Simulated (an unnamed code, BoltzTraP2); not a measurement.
# Ga2O3: band edges, effective masses and transport

How do electrons and holes move in Ga2O3? Find the band edges, their curvature and the transport coefficients against doping.

Calculated with the unnamed code; DFT PBEsol, scalar-relativistic, plane waves, PAW.

Experimental background.

“Theoretical and experimental investigation of optical absorption anisotropy in beta-Ga2O3” (2015, arxiv:1511.02601) reports for Ga2O3, monoclinic beta, by polarised optical absorption, Tauc extrapolation (nominally undoped (-201) EFG wafer, 0.65 mm thick, 300 K): band gap (optical absorption edge, E parallel to [102]) 4.52 eV [Absorption onset of a 0.65 mm thick n-type (-201) wafer, a different sample from the E||c …].

“Cd acceptors in Ga2O3, an atomistic view” (2019, arxiv:1908.09569) quotes from earlier work for Ga2O3, beta, monoclinic (bulk crystal): effective mass (electron, conduction band minimum at Gamma) 0.28 m_e [literature value quoted in passing in the theory part; direction and method not stated].

## 1. The starting structure

It takes space group C2/m (No. 12, monoclinic). Conventional cell: a = 12.214 Å, b = 3.037 Å, c = 5.798 Å, α = 90.00°, β = 103.83°, γ = 90.00°. Nearest to Ga lie 4 O at 1.83 to 1.86 Å. Nearest to Ga lie 6 O at 1.94 to 2.07 Å. O has 3 Ga at 1.83 to 1.94 Å nearest. Nearest to O lie 4 Ga at 1.86 to 2.07 Å. Nearest to O lie 3 Ga at 1.83 to 1.94 Å. Farther neighbours and most contacts between anions are not listed.

## 2. A first look on a coarse mesh

A coarse mesh with broad smearing shows cheaply whether there is a gap and how far the cell is from rest. The later settings follow from it.

Contents of input.yaml:

```yaml
crystal:
  lattice:
    - [6.107, -1.51855, 0.0]
    - [6.107, 1.51855, 0.0]
    - [-1.385989, 0.0, 5.630009]
  atoms:
    - { symbol: Ga, position: [0.0905, 0.0905, 0.7946] }
    - { symbol: Ga, position: [0.9095, 0.9095, 0.2054] }
    - { symbol: Ga, position: [0.65866, 0.65866, 0.31402] }
    - { symbol: Ga, position: [0.34134, 0.34134, 0.68598] }
    - { symbol: O, position: [0.1645, 0.1645, 0.1098] }
    - { symbol: O, position: [0.8355, 0.8355, 0.8902] }
    - { symbol: O, position: [0.1733, 0.1733, 0.5632] }
    - { symbol: O, position: [0.8267, 0.8267, 0.4368] }
    - { symbol: O, position: [0.4959, 0.4959, 0.2566] }
    - { symbol: O, position: [0.5041, 0.5041, 0.7434] }
kpoints:
  mp_grid: { grid: [6, 6, 4] }
hamiltonian:
  xc: pbesol
scf:
  occupations: { method: gaussian, width: 0.05 }
output:
  forces: true
  stress: true
  eigenvalues: true
```

Launch:

```
> dft run input.yaml --threads 4 --pin off --max-ram 16384MiB --backend cpu --events-out ev --progress --plain --runs-dir out
```

Numbers of over 12 decimals in the logs are rounded to 6 here.

What it wrote:

```text
basis.fft_grid_basis auto: the FFT boxes are laid along the combinations [[1, -1, 0], [0, 1, 0], [0, 0, 1]] of the cell's own vectors, 3.037, 6.293 and 5.798 Å long. The dense box has 24×45×40 points. Along the cell's own vectors, as sized, it would have 45×45×40, 1.88 times as many. Of the 4 symmetry operations that the crystal satisfies within crystal.symmetry.tolerance (time reversal apart; of a slab, those that k [...]
Engine: dft, aarch64-unknown-linux-gnu
Pseudopotentials: kind: paw
Pseudopotential: Ga, paw, valence charge 13, recommended cutoff 420 eV (normal), Ga.paw
Pseudopotential: O, paw, valence charge 6, recommended cutoff 420 eV (normal), O.paw
Functional definition: PBEsol
  exchange = pbesol_x
  correlation = pbesol_c
Crystal: 10 atoms, lattice volume = 104.423 Å³
Basis set: ecut = 420 eV, 2037 PW (Γ), FFT grids on a1−a2, a2, a3, exchange–correlation on 48×90×80 points (8 copies of the dense FFT grid, shifted against one another)
Bands: 54, of which v1, the nominal top of the filled ones, is band 44 counted from 1 (43 counted from 0)
Symmetry: 4 space group operations
Space group: C2/m (ITA 12), of the structure as read, at distance tolerance 4.7e-5 Å
k-points: 47 of 144
Non-local potential: Ga, projectors of the file, l = 0: 2, l = 1: 2, l = 2: 3, l = 3: 1
Non-local potential: O, projectors of the file, l = 0: 2, l = 1: 2, l = 2: 1
PAW form: soft (Blöchl's): semilocal exchange-correlation on the pseudo side does not see the compensation charge
PAW frozen core: Ga, regenerated for the run's functional, and the local potential with it (the file was generated under x = pbe(κ = 0.804, μ = 0.219515), c = pbe(β = 0.066725))
PAW frozen core: O, regenerated for the run's functional, and the local potential with it (the file was generated under x = pbe(κ = 0.804, μ = 0.219515), c = pbe(β = 0.066725))
PAW one-centre angular grid: Ga, 590 points (default); XC on 64 Gauss nodes
PAW one-centre angular grid: O, 110 points (default); XC on 64 Gauss nodes
Initial density: superposition of atomic densities (neutral atoms: chi_scale 0, normalization atom), corrected by the library's trained network
Initial wavefunctions: pseudopotential atomic-orbital guess
Functional: x = pbesol(κ = 0.804, μ = 0.123457), c = pbesol(β = 0.046)
SCF iter   1: F=—  HF=-18341.877945 eV  |F-HF|=—  |Δ(HF+E_count)|=         —  Δρ=1.64e-2  dr2=2.15e-1  ethr=1.77e-3  ⟨swp⟩=6.0  Hψ=9347  notcnv=0  defer=27
preconditioner: auto → Resta (q_TF=auto, 2.652 Å⁻¹)  ε∞=4.7  [insulator: Δε(μ)=2.208 eV  Ē_g=17.670 eV  σ=0.050 eV  W_gap=1.00  n_scr=34 (ndim 8)  ℏωp=34.1 eV  f_vac=0.014  D(μ)=0.00/eV (n_scr^D=0)  ε∞_Penn≈4.7]
SCF iter   2: F=—  HF=-18341.815203 eV  |F-HF|=—  |Δ(HF+E_count)|=   6.27e-2  Δρ=2.14e-3  dr2=2.73e-3  ethr=2.44e-4  ⟨swp⟩=2.0  Hψ=3892  notcnv=0  defer=184
SCF iter   3: F=—  HF=-18341.815264 eV  |F-HF|=—  |Δ(HF+E_count)|=   6.11e-5  Δρ=1.12e-3  dr2=8.62e-4  ethr=3.10e-6  ⟨swp⟩=2.2  Hψ=3601  notcnv=0  defer=90
automatic band count: iteration 3 solves 52 bands in place of 54: the levels show a gap, and the empty bands left out lie too high to hold charge; the band table lists the bands solved (type scf.n_extra_bands for more)
SCF iter   4: F=—  HF=-18341.815450 eV  |F-HF|=—  |Δ(HF+E_count)|=   1.86e-4  Δρ=4.37e-4  dr2=1.55e-4  ethr=9.79e-7  ⟨swp⟩=2.3  Hψ=4340  notcnv=0  defer=90
SCF iter   5: F=—  HF=-18341.815390 eV  |F-HF|=—  |Δ(HF+E_count)|=   5.94e-5  Δρ=1.12e-4  dr2=1.20e-5  ethr=1.76e-7  ⟨swp⟩=2.0  Hψ=4131  notcnv=0  defer=90
SCF iter   6: F=—  HF=-18341.815454 eV  |F-HF|=—  |Δ(HF+E_count)|=   6.37e-5  Δρ=1.97e-5  dr2=3.25e-7  ethr=1.37e-8  ⟨swp⟩=2.0  Hψ=4422  notcnv=0  defer=90
SCF iter   7: F=—  HF=-18341.815454 eV  |F-HF|=—  |Δ(HF+E_count)|=   5.62e-8  Δρ=1.33e-5  dr2=1.37e-7  ethr=1.14e-10  ⟨swp⟩=8.4  Hψ=10541  notcnv=0
SCF iter   8: F=-18341.815454 eV  HF=-18341.815454 eV  |F-HF|=1.92e-9  |Δ(HF+E_count)|=   4.34e-8  Δρ=3.38e-6  dr2=1.03e-8  ethr=1.14e-10  ⟨swp⟩=4.1  Hψ=8741  notcnv=0
SCF 1 converged in 8 iterations: F = -18341.815454 eV  dr2 = 1.03e-8
  greatest PAW one-centre occupation: 0.998 electrons in one spin orbital (limit 2), on the Ga atom at site 3 (counted from 0), in its partial waves of l = 2
SCF converged after 8 iterations
Free energy (F): -18341.815454 eV
Harris-Foulkes:  -18341.815454 eV  (|F-HF|=1.92e-9)
Internal energy: -18341.815454 eV  (E = F + TS)
E sigma→0 (E₀):  -18341.815454 eV
Fermi energy:    9.250351 eV
--- Per-component energies (eV) ---
  E_band       = -101.453663
  E_kinetic    = 1517.698373
  E_local      = -9084.098318  (includes V_loc(G=0)·N_el)
  E_nonlocal   = 2026.988478
  E_hartree    = 4073.157582
  E_xc         = -705.301411
  E_vxc        = -787.375168  (∫ρ·V_xc dr)
  E_paw        = -8749.164589  (= ΣΔE_a)
  E_vpaw       = -1920.998562  (= ΣTr[D̂ρ^β])
  E_aug_tail   = 0.014257  (compensation charges beyond the density's cutoff)
  E_ewald      = -7424.773464
  E_core_change = 3.663639  (= ΣΔE_core)
  E_smearing   = -0.000000  (= −TS)
  E_closure    = -0.000000  (closes the sum)
  Σ components = -18341.815454   (vs F -18341.815454, Δ=0.00e0)
--- Forces (eV/Å), atoms counted from 1 ---
  atom   1  Ga     0.05849387    -0.00000000     0.06176909
  atom   2  Ga    -0.05849387     0.00000000    -0.06176909
  atom   3  Ga    -0.01649464    -0.00000000     0.05632924
  atom   4  Ga     0.01649464     0.00000000    -0.05632924
  atom   5  O      0.08722299     0.00000000    -0.04392807
  atom   6  O     -0.08722299    -0.00000000     0.04392807
  atom   7  O      0.02325463     0.00000000    -0.05894285
  atom   8  O     -0.02325463    -0.00000000     0.05894285
  atom   9  O      0.11734349    -0.00000000     0.02726600
  atom  10  O     -0.11734349     0.00000000    -0.02726600
  max |Σ_I F_I| component: 6.94e-18 eV/Å
--- Stress (GPa, compression-positive) ---
        2.545685       0.000000       0.043966
        0.000000       2.864442      -0.000000
        0.043966      -0.000000       2.063682
  P = ⅓ Tr σ = 2.4913 GPa (24.913 kbar)
--- Band table (eV; the first three rows and the last of 47) ---
  k-point 0: bands = [... 40 lower, 7.4218, 7.6056, 7.7962, 8.0678, 10.4224, 13.7267, 14.7137, 14.7976, ... 4 higher]
  k-point 1: bands = [... 40 lower, 7.4392, 7.5172, 7.6096, 7.8166, 11.3672, 13.8994, 14.5564, 14.9308, ... 4 higher]
  k-point 2: bands = [... 40 lower, 7.4216, 7.4539, 7.5842, 7.7772, 12.8103, 12.9358, 14.7652, 15.2505, ... 4 higher]
  k-point 46: bands = [... 40 lower, 7.4452, 7.4754, 7.4878, 8.0783, 13.2305, 13.3421, 14.2808, 14.5833, ... 4 higher]
```

Run time: 4.2 s. Hardware: 4 threads of Arm Neoverse V1, shared host; peak memory 0.55 GiB; 16 s of CPU time.

This step gave:

```
free energy                         : -18341.8155 eV
pressure                            : 2.491 GPa
energy per atom                     : -1834.1815 eV
volume per atom                     : 10.44 Å³/atom
VBM k                               : -0.5, -0.5, -0.5
CBM k                               : 0, 0, 0
gap on the ground-state mesh        : 2.344 eV
direct gap on the ground-state mesh : 2.355 eV
```

Force by atom:

```tsv
atom	x (eV/Å)	y (eV/Å)	z (eV/Å)	size
Ga1	0.058	0.000	0.062	0.085
Ga2	-0.058	0.000	-0.062	0.085
Ga3	-0.016	0.000	0.056	0.059
Ga4	0.016	0.000	-0.056	0.059
O5	0.087	0.000	-0.044	0.098
O6	-0.087	0.000	0.044	0.098
O7	0.023	0.000	-0.059	0.063
O8	-0.023	0.000	0.059	0.063
O9	0.117	0.000	0.027	0.120
O10	-0.117	0.000	-0.027	0.120
```

The cell starts compressed (2.5 GPa), and the mesh shows a gap of 2.34 eV.

## 3. Run at the given cell

The cell keeps its given size, so that the results do not carry the functional's error in volume. The ions relax in it.

Edit input.yaml of step 2 so:

```diff
@@ -17,3 +17,3 @@
 kpoints:
-  mp_grid: { grid: [6, 6, 4] }
+  mp_grid: { grid: [10, 10, 6] }
 hamiltonian:
@@ -21,3 +21,3 @@
 scf:
-  occupations: { method: gaussian, width: 0.05 }
+  occupations: { method: gaussian, width: 0.02 }
 output:
@@ -26 +26,10 @@
   eigenvalues: true
+  populations: true
+  write_density: true
+  write_potential: true
+  elf: true
+  volumetric_format: npy
+relax:
+  adjacent_minimum: "off"
+  f_tol: 0.001
+  max_steps: 60
```

What it wrote:

```text
[...]
Crystal: 10 atoms, lattice volume = 104.423 Å³
Basis set: ecut = 420 eV, 2037 PW (Γ), FFT grids on a1−a2, a2, a3, exchange–correlation on 48×90×80 points (8 copies of the dense FFT grid, shifted against one another)
Bands: 54, of which v1, the nominal top of the filled ones, is band 44 counted from 1 (43 counted from 0)
Symmetry: 4 space group operations
[...]
k-points: 172 of 600
[...]
SCF iter   1: F=—  HF=-18341.878852 eV  |F-HF|=—  |Δ(HF+E_count)|=         —  Δρ=1.64e-2  dr2=2.16e-1  ethr=1.77e-3  ⟨swp⟩=6.1  Hψ=34419  notcnv=0  defer=26
[...]
SCF iter   8: F=-18341.816226 eV  HF=-18341.816226 eV  |F-HF|=7.09e-10  |Δ(HF+E_count)|=   3.87e-8  Δρ=3.43e-6  dr2=1.05e-8  ethr=1.14e-10  ⟨swp⟩=8.0  Hψ=55859  notcnv=0
SCF 1 converged in 8 iterations: F = -18341.816226 eV  dr2 = 1.05e-8
[...]
relax step   1: F+E_penalty+E_count = -18341.81622572 eV  Δ(F+E_penalty+E_count) = +0.000e0 eV  max|allowed force component| = 1.174e-1 eV/Å  Δτ_max = 0.0000 Å  (8 SCF iters, dr2 threshold 1.00e-7 eV, accepted)
[...]
iter 1 solved again at ethr=1.17e-6 eV; its pass at ethr=3.10e-3 eV (dr2=1.03e-3 eV) is discarded
[...]
SCF iter   6: F=-18341.818864 eV  HF=-18341.818864 eV  |F-HF|=2.74e-8  |Δ(HF+E_count)|=   2.66e-7  Δρ=6.69e-6  dr2=5.29e-8  ethr=9.78e-10  ⟨swp⟩=8.7  Hψ=64520  notcnv=0
SCF 2 converged in 6 iterations: F = -18341.818864 eV  dr2 = 5.29e-8
relax step   2: F+E_penalty+E_count = -18341.81886422 eV  Δ(F+E_penalty+E_count) = -2.639e-3 eV  max|allowed force component| = 7.307e-2 eV/Å  Δτ_max = 0.0136 Å  (6 SCF iters, dr2 threshold 8.61e-7 eV, accepted)
SCF iter   1: F=—  HF=-18341.820196 eV  |F-HF|=—  |Δ(HF+E_count)|=         —  Δρ=1.62e-3  dr2=8.79e-4  ethr=1.00e-5  ⟨swp⟩=3.0  Hψ=21566  notcnv=0  defer=671
[...]
SCF iter   6: F=-18341.820052 eV  HF=-18341.820052 eV  |F-HF|=1.62e-8  |Δ(HF+E_count)|=   1.42e-7  Δρ=6.72e-6  dr2=5.36e-8  ethr=3.79e-10  ⟨swp⟩=13.4  Hψ=66596  notcnv=0
SCF 3 converged in 6 iterations: F = -18341.820052 eV  dr2 = 5.36e-8
relax step   3: F+E_penalty+E_count = -18341.82005190 eV  Δ(F+E_penalty+E_count) = -1.188e-3 eV  max|allowed force component| = 2.261e-2 eV/Å  Δτ_max = 0.0130 Å  (6 SCF iters, dr2 threshold 3.34e-7 eV, accepted)
[...]
relax step   4: F+E_penalty+E_count = -18341.82017005 eV  Δ(F+E_penalty+E_count) = -1.181e-4 eV  max|allowed force component| = 9.840e-3 eV/Å  Δτ_max = 0.0027 Å  (6 SCF iters, dr2 threshold 4.90e-8 eV, accepted)
[...]
relax step   5: F+E_penalty+E_count = -18341.82021421 eV  Δ(F+E_penalty+E_count) = -4.416e-5 eV  max|allowed force component| = 1.129e-2 eV/Å  Δτ_max = 0.0035 Å  (6 SCF iters, dr2 threshold 9.27e-9 eV, accepted)
[...]
relax step   6: F+E_penalty+E_count = -18341.82022744 eV  Δ(F+E_penalty+E_count) = -1.323e-5 eV  max|allowed force component| = 9.327e-4 eV/Å  Δτ_max = 0.0005 Å  (5 SCF iters, dr2 threshold 2.41e-8 eV, accepted)
[...]
SCF iter   3: F=-18341.820227 eV  HF=-18341.820227 eV  |F-HF|=2.11e-10  |Δ(HF+E_count)|=  6.55e-11  Δρ=5.07e-7  dr2=5.87e-10  ethr=1.14e-12  ⟨swp⟩=6.0  Hψ=42409  notcnv=0
SCF 7 converged in 3 iterations: F = -18341.820227 eV  dr2 = 5.87e-10
relax step   7: F+E_penalty+E_count = -18341.82022744 eV  Δ(F+E_penalty+E_count) = -1.066e-9 eV  max|allowed force component| = 9.300e-4 eV/Å  Δτ_max = 0.0000 Å  (3 SCF iters, accepted)
SCF converged after 3 iterations
Free energy (F): -18341.820227 eV
[...]
Internal energy: -18341.820227 eV  (E = F + TS)
E sigma→0 (E₀):  -18341.820227 eV
Fermi energy:    9.250538 eV
[...]
--- Forces (eV/Å), atoms counted from 1 ---
  atom   1  Ga     0.00012303     0.00000000     0.00008845
  atom   2  Ga    -0.00012303    -0.00000000    -0.00008845
  atom   3  Ga     0.00040032     0.00000000     0.00063664
  atom   4  Ga    -0.00040032    -0.00000000    -0.00063664
  atom   5  O     -0.00057657    -0.00000000     0.00021211
  atom   6  O      0.00057657     0.00000000    -0.00021211
  atom   7  O     -0.00019331     0.00000000    -0.00093000
  atom   8  O      0.00019331    -0.00000000     0.00093000
  atom   9  O      0.00057645     0.00000000     0.00009190
  atom  10  O     -0.00057645    -0.00000000    -0.00009190
  max |Σ_I F_I| component: 1.22e-19 eV/Å
--- Stress (GPa, compression-positive) ---
        1.878260       0.000000       0.137673
        0.000000       2.001938      -0.000000
        0.137673      -0.000000       1.863388
  P = ⅓ Tr σ = 1.9145 GPa (19.145 kbar)
--- Band table (eV; the first three rows and the last of 172) ---
  k-point 0: bands = [... 40 lower, 7.4120, 7.6011, 7.8002, 8.0724, 10.4037, 13.6896, 14.7058, 14.7804, ... 6 higher]
  k-point 1: bands = [... 40 lower, 7.4299, 7.4835, 7.7400, 7.8467, 10.8932, 13.8211, 14.6320, 14.8450, ... 6 higher]
  k-point 2: bands = [... 40 lower, 7.4359, 7.4881, 7.5685, 7.8030, 11.8503, 13.6772, 14.5990, 15.0270, ... 6 higher]
  k-point 171: bands = [... 40 lower, 7.4290, 7.4945, 7.5089, 8.0809, 13.2123, 13.3135, 14.2715, 14.5573, ... 6 higher]
--- Relaxed structure (7 steps of the walk, 7 accepted, 0 SCFs on fresh bases) ---
  F+E_penalty+E_count = -18341.82022744 eV   max|allowed force component| = 9.300e-4 eV/Å
  atoms:
    - { symbol: Ga, position: [0.091083, 0.091083, 0.795580] }
    - { symbol: Ga, position: [0.908917, 0.908917, 0.204420] }
    - { symbol: Ga, position: [0.658876, 0.658876, 0.314203] }
    - { symbol: Ga, position: [0.341124, 0.341124, 0.685797] }
    - { symbol: O, position: [0.166684, 0.166684, 0.109644] }
    - { symbol: O, position: [0.833316, 0.833316, 0.890356] }
    - { symbol: O, position: [0.172829, 0.172829, 0.561655] }
    - { symbol: O, position: [0.827171, 0.827171, 0.438345] }
    - { symbol: O, position: [0.496213, 0.496213, 0.255100] }
    - { symbol: O, position: [0.503787, 0.503787, 0.744900] }
--- Löwdin populations: 10 sites ---
  site symbol       q [e]
     0     Ga     11.9796
     1     Ga     11.9796
     2     Ga     12.0062
     3     Ga     12.0062
     4      O      6.6353
     5      O      6.6353
     6      O      6.6103
     7      O      6.6103
     8      O      6.6294
     9      O      6.6294
  spilling = 0.003163 (of n_electrons = 88.000000)
```

The job ended after 1.7 min (4 threads; peak memory 0.95 GiB; 6.8 min of CPU time).

Step by step:

```tsv
step	energy less that of the first step (eV)	largest force component (eV/Å)
1	0.0000	0.1174
2	-0.0026	0.0731
3	-0.0038	0.0226
4	-0.0039	0.0098
5	-0.0040	0.0113
6	-0.0040	0.0009
7	-0.0040	0.0009
```

Forces are held to the 4 operations that the run works with; a distortion that breaks them can't arise in this run.

The atoms that moved most (Å):

```tsv
atom	dx	dy	dz	length
O5	0.027	0.000	-0.001	0.027
O6	-0.027	0.000	0.001	0.027
O10	-0.006	0.000	0.008	0.010
O9	0.006	0.000	-0.008	0.010
O7	-0.004	0.000	-0.009	0.009
O8	0.004	0.000	0.009	0.009
Ga1	0.006	0.000	0.006	0.008
Ga2	-0.006	0.000	-0.006	0.008
```

Numbers from this step:

| Quantity | Value |
| --- | --- |
| free energy | -18341.8202 eV |
| pressure | 1.915 GPa |
| energy per atom | -1834.1820 eV |
| VBM k | 0.4, -0.5, -0.5 |
| gap on the ground-state mesh | 2.306 eV |
| direct gap on the ground-state mesh | 2.331 eV |

Electrostatic potential energy in the ac plane of the conventional cell at fractional y = 0.000, with atoms of Ga and O within 0.2 Å of it. With pseudopotentials it is smooth inside the atoms' cores, unlike the true potential.

Ten even steps from '0' (-35 eV) to '9' (15 eV), each cell a mean:
```
9876678999999999999999999994116999
8644458999988899988999999971006999
7544458999765688523899999972038999
7444458997544476101799999997689999
7444577886444465003899999999999999
8766631485444478558999999999999999
9888400286444689999999999999889999
9999400488767899999999888984238999
9999745899999999999987556860017999
9999999999999999988974444750037778
8999999999999998314754444785565457
8999998999999984002754445899754445
8999843699999984015864457998644445
9999400499999997569987789998644447
9998200599999999999999999999754568
9998525999999999999999999999667889
```
Columns run along a (12.2 Å; values clipped at the 3rd and 97th percentile), rows up along c (5.8 Å), edges of the conventional cell, whose origin can differ from the input's. Atoms in or near the plane, at fractional coordinates: Ga at (0.09, 0.80), Ga at (0.91, 0.20), Ga at (0.66, 0.31), Ga at (0.34, 0.69), O at (0.17, 0.11), O at (0.83, 0.89), O at (0.17, 0.56), O at (0.83, 0.44), O at (0.50, 0.26), O at (0.50, 0.74).

ELF in the ac plane of the conventional cell at fractional y = 0.000, with atoms of Ga and O within 0.2 Å of it. It is the smooth field of the valence electrons, not physical close to the nuclei.

Ten even steps from '0' (0.02) to '9' (0.82), each cell a mean:
```
0123466300000000123100000389889610
0111122000011003688520001698579510
1100011000111126999741001699897300
1100023311100138858841000378874100
1111258741000148868720000023210000
1123688962000138998410000001221000
0025875972111125763100000015775200
0026977851111001110000110168998400
0015898620000000233211111387588410
0002453100000014898511001498786211
0000111100000038999620001389863111
1000245530000158659620001246420001
0004789972000268789511111011110001
0027977983000258997311110001110011
0038967972000025652000000002332111
0037999840000001100000000047886310
```
Columns run along a (12.2 Å), rows up along c (5.8 Å), edges of the conventional cell, whose origin can differ from the input's. Atoms in or near the plane, at fractional coordinates: Ga at (0.09, 0.80), Ga at (0.91, 0.20), Ga at (0.66, 0.31), Ga at (0.34, 0.69), O at (0.17, 0.11), O at (0.83, 0.89), O at (0.17, 0.56), O at (0.83, 0.44), O at (0.50, 0.26), O at (0.50, 0.74).

Valence density in the ac plane of the conventional cell at fractional y = 0.000, with atoms of Ga and O within 0.2 Å of it. It is the smooth field of the valence electrons, not physical close to the nuclei.

Ten steps, logarithmic in the rise over the least value, from '0' (0 e/Å³) to '9' (36 e/Å³), each cell a mean:
```
0012221000000000000000000014553100
0135420000000000122100000025653100
0379720000012111354210000025542000
1489621001256313565210000013321000
1255322212699523564200000001100000
0112245422697312442100000000000000
0001466521343101110000000001221000
0001465411110000000000000013542000
0001233100000000000001221135652100
0000111000000000222113663235642100
0000000000000002454227983123322321
0000011100000014664227962111126751
0000244310000014553113321000149961
0001466410000012331001100000147731
0002466310000001110000000000123210
0002344200000000000000000001332100
```
Columns run along a (12.2 Å), rows up along c (5.8 Å), edges of the conventional cell, whose origin can differ from the input's. Atoms in or near the plane, at fractional coordinates: Ga at (0.09, 0.80), Ga at (0.91, 0.20), Ga at (0.66, 0.31), Ga at (0.34, 0.69), O at (0.17, 0.11), O at (0.83, 0.89), O at (0.17, 0.56), O at (0.83, 0.44), O at (0.50, 0.26), O at (0.50, 0.74).

(Continued in part 2 of 3.)

[Launcher and loader lines and one remark on files are left out of these logs.]

[Logs are printed without paths, hosts, clocks, repeated set-up lines and the standing remarks that a program may print on its own settings, such as how far it seeks lower states.]

[Hosts, paths, dates, database ids (printed as entryN), source tags and the programs' standing remarks are cut or masked in the printed files.]
